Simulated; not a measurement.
# Decaying states in the gap of NaYF4, part 2 of 2

How good a tunnel barrier is NaYF4, and along which direction does it leak most?

PBE DFT, plane waves, PAW files (the session's first sound run).

So far, gap on the k-mesh (eV): step 2 (the bulk crystal and its band edges, PBE) 7.12; step 6 (r2SCAN, cutoff 500 eV) 7.82.

## Step 7: Complex bands at another level, cutoff 500 eV (continued)

K parallel (-0.5, -0.5); values up to 1.5 1/Å, a degenerate pair printed once or twice; energies at which all values exceed this have no row. Im kz of the slowest decaying states against energy, zero at the highest filled level on the SCF mesh:

```tsv
energy (eV)	decay 1 (Å⁻¹)	decay 2 (Å⁻¹)	decay 3 (Å⁻¹)	decay 4 (Å⁻¹)
-1.000	0.489	0.641	0.683	1.08
-0.520	0.209	0.533	0.743	0.752
-0.040	0.425	0.801	0.819	0.846
0.440	0.538	0.836	0.852	0.877
0.920	0.616	0.862	0.922	1.07
1.560	0.691	0.885	0.967	1.14
2.040	0.734	0.895	0.989	1.18
2.520	0.769	0.900	1.00	1.21
3.000	0.799	0.900	1.00	1.23
3.480	0.824	0.895	0.992	1.25
3.960	0.845	0.886	0.970	1.26
4.440	0.864	0.872	0.938	1.26
4.920	0.853	0.882	0.895	1.26
5.560	0.817	0.826	0.904	1.26
6.040	0.763	0.779	0.921	1.22
6.520	0.691	0.728	0.940	1.15
7.000	0.606	0.653	0.962	1.08
7.480	0.501	0.516	0.986	0.989
7.960	0.354	0.891	1.01	1.18
8.440	0.555	0.779	1.04	1.16
```

At the listed wavevectors the last open channel is at -0.04 eV and the next at +7.96 eV on the grid. At +3.96 eV, the grid energy nearest the filling level (the middle of the gap on the SCF mesh), the slowest state at the listed wavevectors decays with κ = 0.550 Å⁻¹, its amplitude falling by e over 1.8 Å; the first such run, plane (001), gave 0.526 Å⁻¹ over as many of its listed wavevectors.

## Step 8: A repeat with changed settings: output.transmission.temperature = 200.0

This step: PBE DFT, plane waves, PAW files; complex bands by layer matching along the plane's normal; changed: output.transmission.temperature = 200.0.

This run repeats an earlier one, its twin (the complex run, plane (001)), with one setting changed (output.transmission.temperature; files written aside). It is meant to test how the leads' temperature enters. Where the input is shown as a difference, that is against the step before, not the twin.

Contents of input.yaml:

```yaml
crystal:
  lattice:
    - [3.78100265, 0.0, 0.0]
    - [0.0, 3.78100265, 0.0]
    - [0.0, 0.0, 5.42658271]
  atoms:
    - { symbol: Na, position: [0.0, 0.0, 0.0] }
    - { symbol: "Y", position: [0.5, 0.5, 0.5] }
    - { symbol: F, position: [0.5, 0.0, 0.73387451] }
    - { symbol: F, position: [0.0, 0.5, 0.26612549] }
    - { symbol: F, position: [0.5, 0.0, 0.26612549] }
    - { symbol: F, position: [0.0, 0.5, 0.73387451] }
kpoints:
  mp_grid: { grid: [6, 6, 4] }
scf:
  occupations: { method: fixed }
hamiltonian:
  xc: pbe
output:
  eigenvalues: true
  transmission:
    leads: [[0, 0]]
    kpoints: [[0.0, 0.0], [-0.5, -0.5], [0.5, 0.0]]
    e_range: [-1.0, 8.12]
    de: 0.15
    temperature: 200.0
```

On the command line:

```
dft run input.yaml --threads 2 --pin off --max-ram 4096MiB --backend cpu --events-out ev --progress --plain --runs-dir out
```

Wall time 35 s (2 threads of Intel Xeon Platinum 8488C (Sapphire Rapids), shared host); peak memory 0.49 GiB; 25 s of CPU time.

A gap read on the k-mesh alone can miss the band edges.

This step gave:

* free energy: -8579.5098 eV
* Fermi energy: 3.480 eV
* gap on the k-mesh: 7.122 eV
* level to which the leads are filled: 3.561 eV from the Fermi level
* decay constant at the filling level, zone centre: 0.5260 Å⁻¹
* decay constant at the filling level, slowest listed point: 0.526 Å⁻¹

K parallel (0, 0); values up to 1.5 1/Å, a degenerate pair printed once or twice; energies at which all values exceed this have no row. The Im kz of the slowest decaying states by energy, zero at the highest filled level on the SCF mesh:

```tsv
energy (eV)	decay 1 (Å⁻¹)	decay 2 (Å⁻¹)	decay 3 (Å⁻¹)	decay 4 (Å⁻¹)
-1.000	0.133	0.782	0.821	1.27
-0.550	0.107	0.407	1.24	-
0.050	0.288	0.315	0.807	1.02
0.500	0.388	0.414	0.895	1.15
0.950	0.438	0.492	0.951	1.15
1.550	0.482	0.564	1.00	1.11
2.000	0.504	0.604	1.03	1.07
2.450	0.519	0.634	1.04	1.06
3.050	0.527	0.665	0.993	1.08
3.500	0.526	0.682	0.954	1.09
3.950	0.518	0.694	0.912	1.10
4.550	0.497	0.704	0.851	1.11
5.000	0.471	0.708	0.800	1.12
5.450	0.435	0.708	0.742	1.12
6.050	0.366	0.648	0.703	1.11
6.500	0.289	0.552	0.694	1.11
6.950	0.158	0.395	0.681	1.10
7.550	0.214	0.656	0.965	1.08
8.000	0.433	0.630	1.06	1.10
```

K parallel (-0.5, -0.5); values up to 1.5 1/Å, a degenerate pair printed once or twice; energies at which all values exceed this have no row. The Im kz of the slowest decaying states by energy, zero at the highest filled level on the SCF mesh:

```tsv
energy (eV)	decay 1 (Å⁻¹)	decay 2 (Å⁻¹)	decay 3 (Å⁻¹)	decay 4 (Å⁻¹)
-1.000	0.500	0.638	0.666	1.09
-0.550	0.190	0.498	0.730	0.734
0.050	0.363	0.453	0.789	0.825
0.500	0.551	0.819	0.876	0.890
0.950	0.622	0.841	0.916	1.07
1.550	0.692	0.860	0.955	1.14
2.000	0.732	0.867	0.973	1.17
2.450	0.765	0.870	0.981	1.20
3.050	0.802	0.867	0.975	1.22
3.500	0.826	0.859	0.959	1.23
3.950	0.846	0.847	0.931	1.24
4.550	0.821	0.872	0.879	1.24
5.000	0.795	0.829	0.891	1.24
5.450	0.760	0.771	0.910	1.19
6.050	0.678	0.693	0.938	1.10
6.500	0.592	0.614	0.963	1.02
6.950	0.461	0.485	0.934	0.990
7.550	0.243	0.404	0.795	1.03
8.000	0.595	0.671	1.05	1.13
```

K parallel (0.5, 0); values up to 1.5 1/Å, a degenerate pair printed once or twice; energies at which all values exceed this have no row. Table of Im kz of the slowest decaying states by energy, zero at the highest filled level on the SCF mesh:

```tsv
energy (eV)	decay 1 (Å⁻¹)	decay 2 (Å⁻¹)	decay 3 (Å⁻¹)	decay 4 (Å⁻¹)
-1.000	0.120	0.474	0.474	0.517
-0.550	0.157	0.679	0.707	0.760
0.050	0.321	0.420	0.819	0.852
0.500	0.422	0.516	0.888	0.923
0.950	0.487	0.584	0.941	0.972
1.550	0.546	0.651	0.995	1.01
2.000	0.577	0.688	1.02	1.03
2.450	0.600	0.719	1.02	1.05
3.050	0.621	0.751	0.998	1.08
3.500	0.630	0.770	0.970	1.10
3.950	0.633	0.786	0.936	1.11
4.550	0.629	0.802	0.883	1.12
5.000	0.616	0.811	0.839	1.13
5.450	0.594	0.794	0.819	1.13
6.050	0.538	0.737	0.826	1.14
6.500	0.467	0.698	0.831	1.11
6.950	0.351	0.660	0.835	1.06
7.550	0.606	0.843	0.923	1.05
8.000	0.199	0.484	0.556	0.851
```

The temperature enters the conductance and not T(E) itself. No conductance was computed here for it to change.

## Step 9: Results

```
band gap                                         : 7.12 eV
least decay constant at mid-gap, normal to (001) : 0.526 Å⁻¹
least decay constant at mid-gap, normal to (100) : 0.539 Å⁻¹
least decay constant on a mesh, normal to (001)  : 0.525 Å⁻¹
least decay constant, r2SCAN                     : 0.550 Å⁻¹
```

In words: With PBE, the slowest decay at the wavevectors tried is κ = 0.526 Å⁻¹, normal to (001). Through such a film the transmission near mid-gap falls as exp(−2κd), a factor of ten every 2.2 Å. The directions tried decay at nearly the same rate. A free electron under a barrier of half the gap would need a mass of 0.30 mₑ to decay at this rate. With r2SCAN the gap goes from 7.12 to 7.82 eV and the decay constant, over the first 2 listed wavevectors, from 0.526 to 0.550 Å⁻¹. A semilocal functional narrows gaps, so real decay constants are likely larger.

[Logs are printed without paths, hosts, clocks, repeated set-up lines and the standing remarks that a program may print on its own settings, such as how far it seeks lower states.]

[Hosts, paths, dates, database ids (printed as entryN), source tags and the programs' standing remarks are cut or masked in the printed files.]
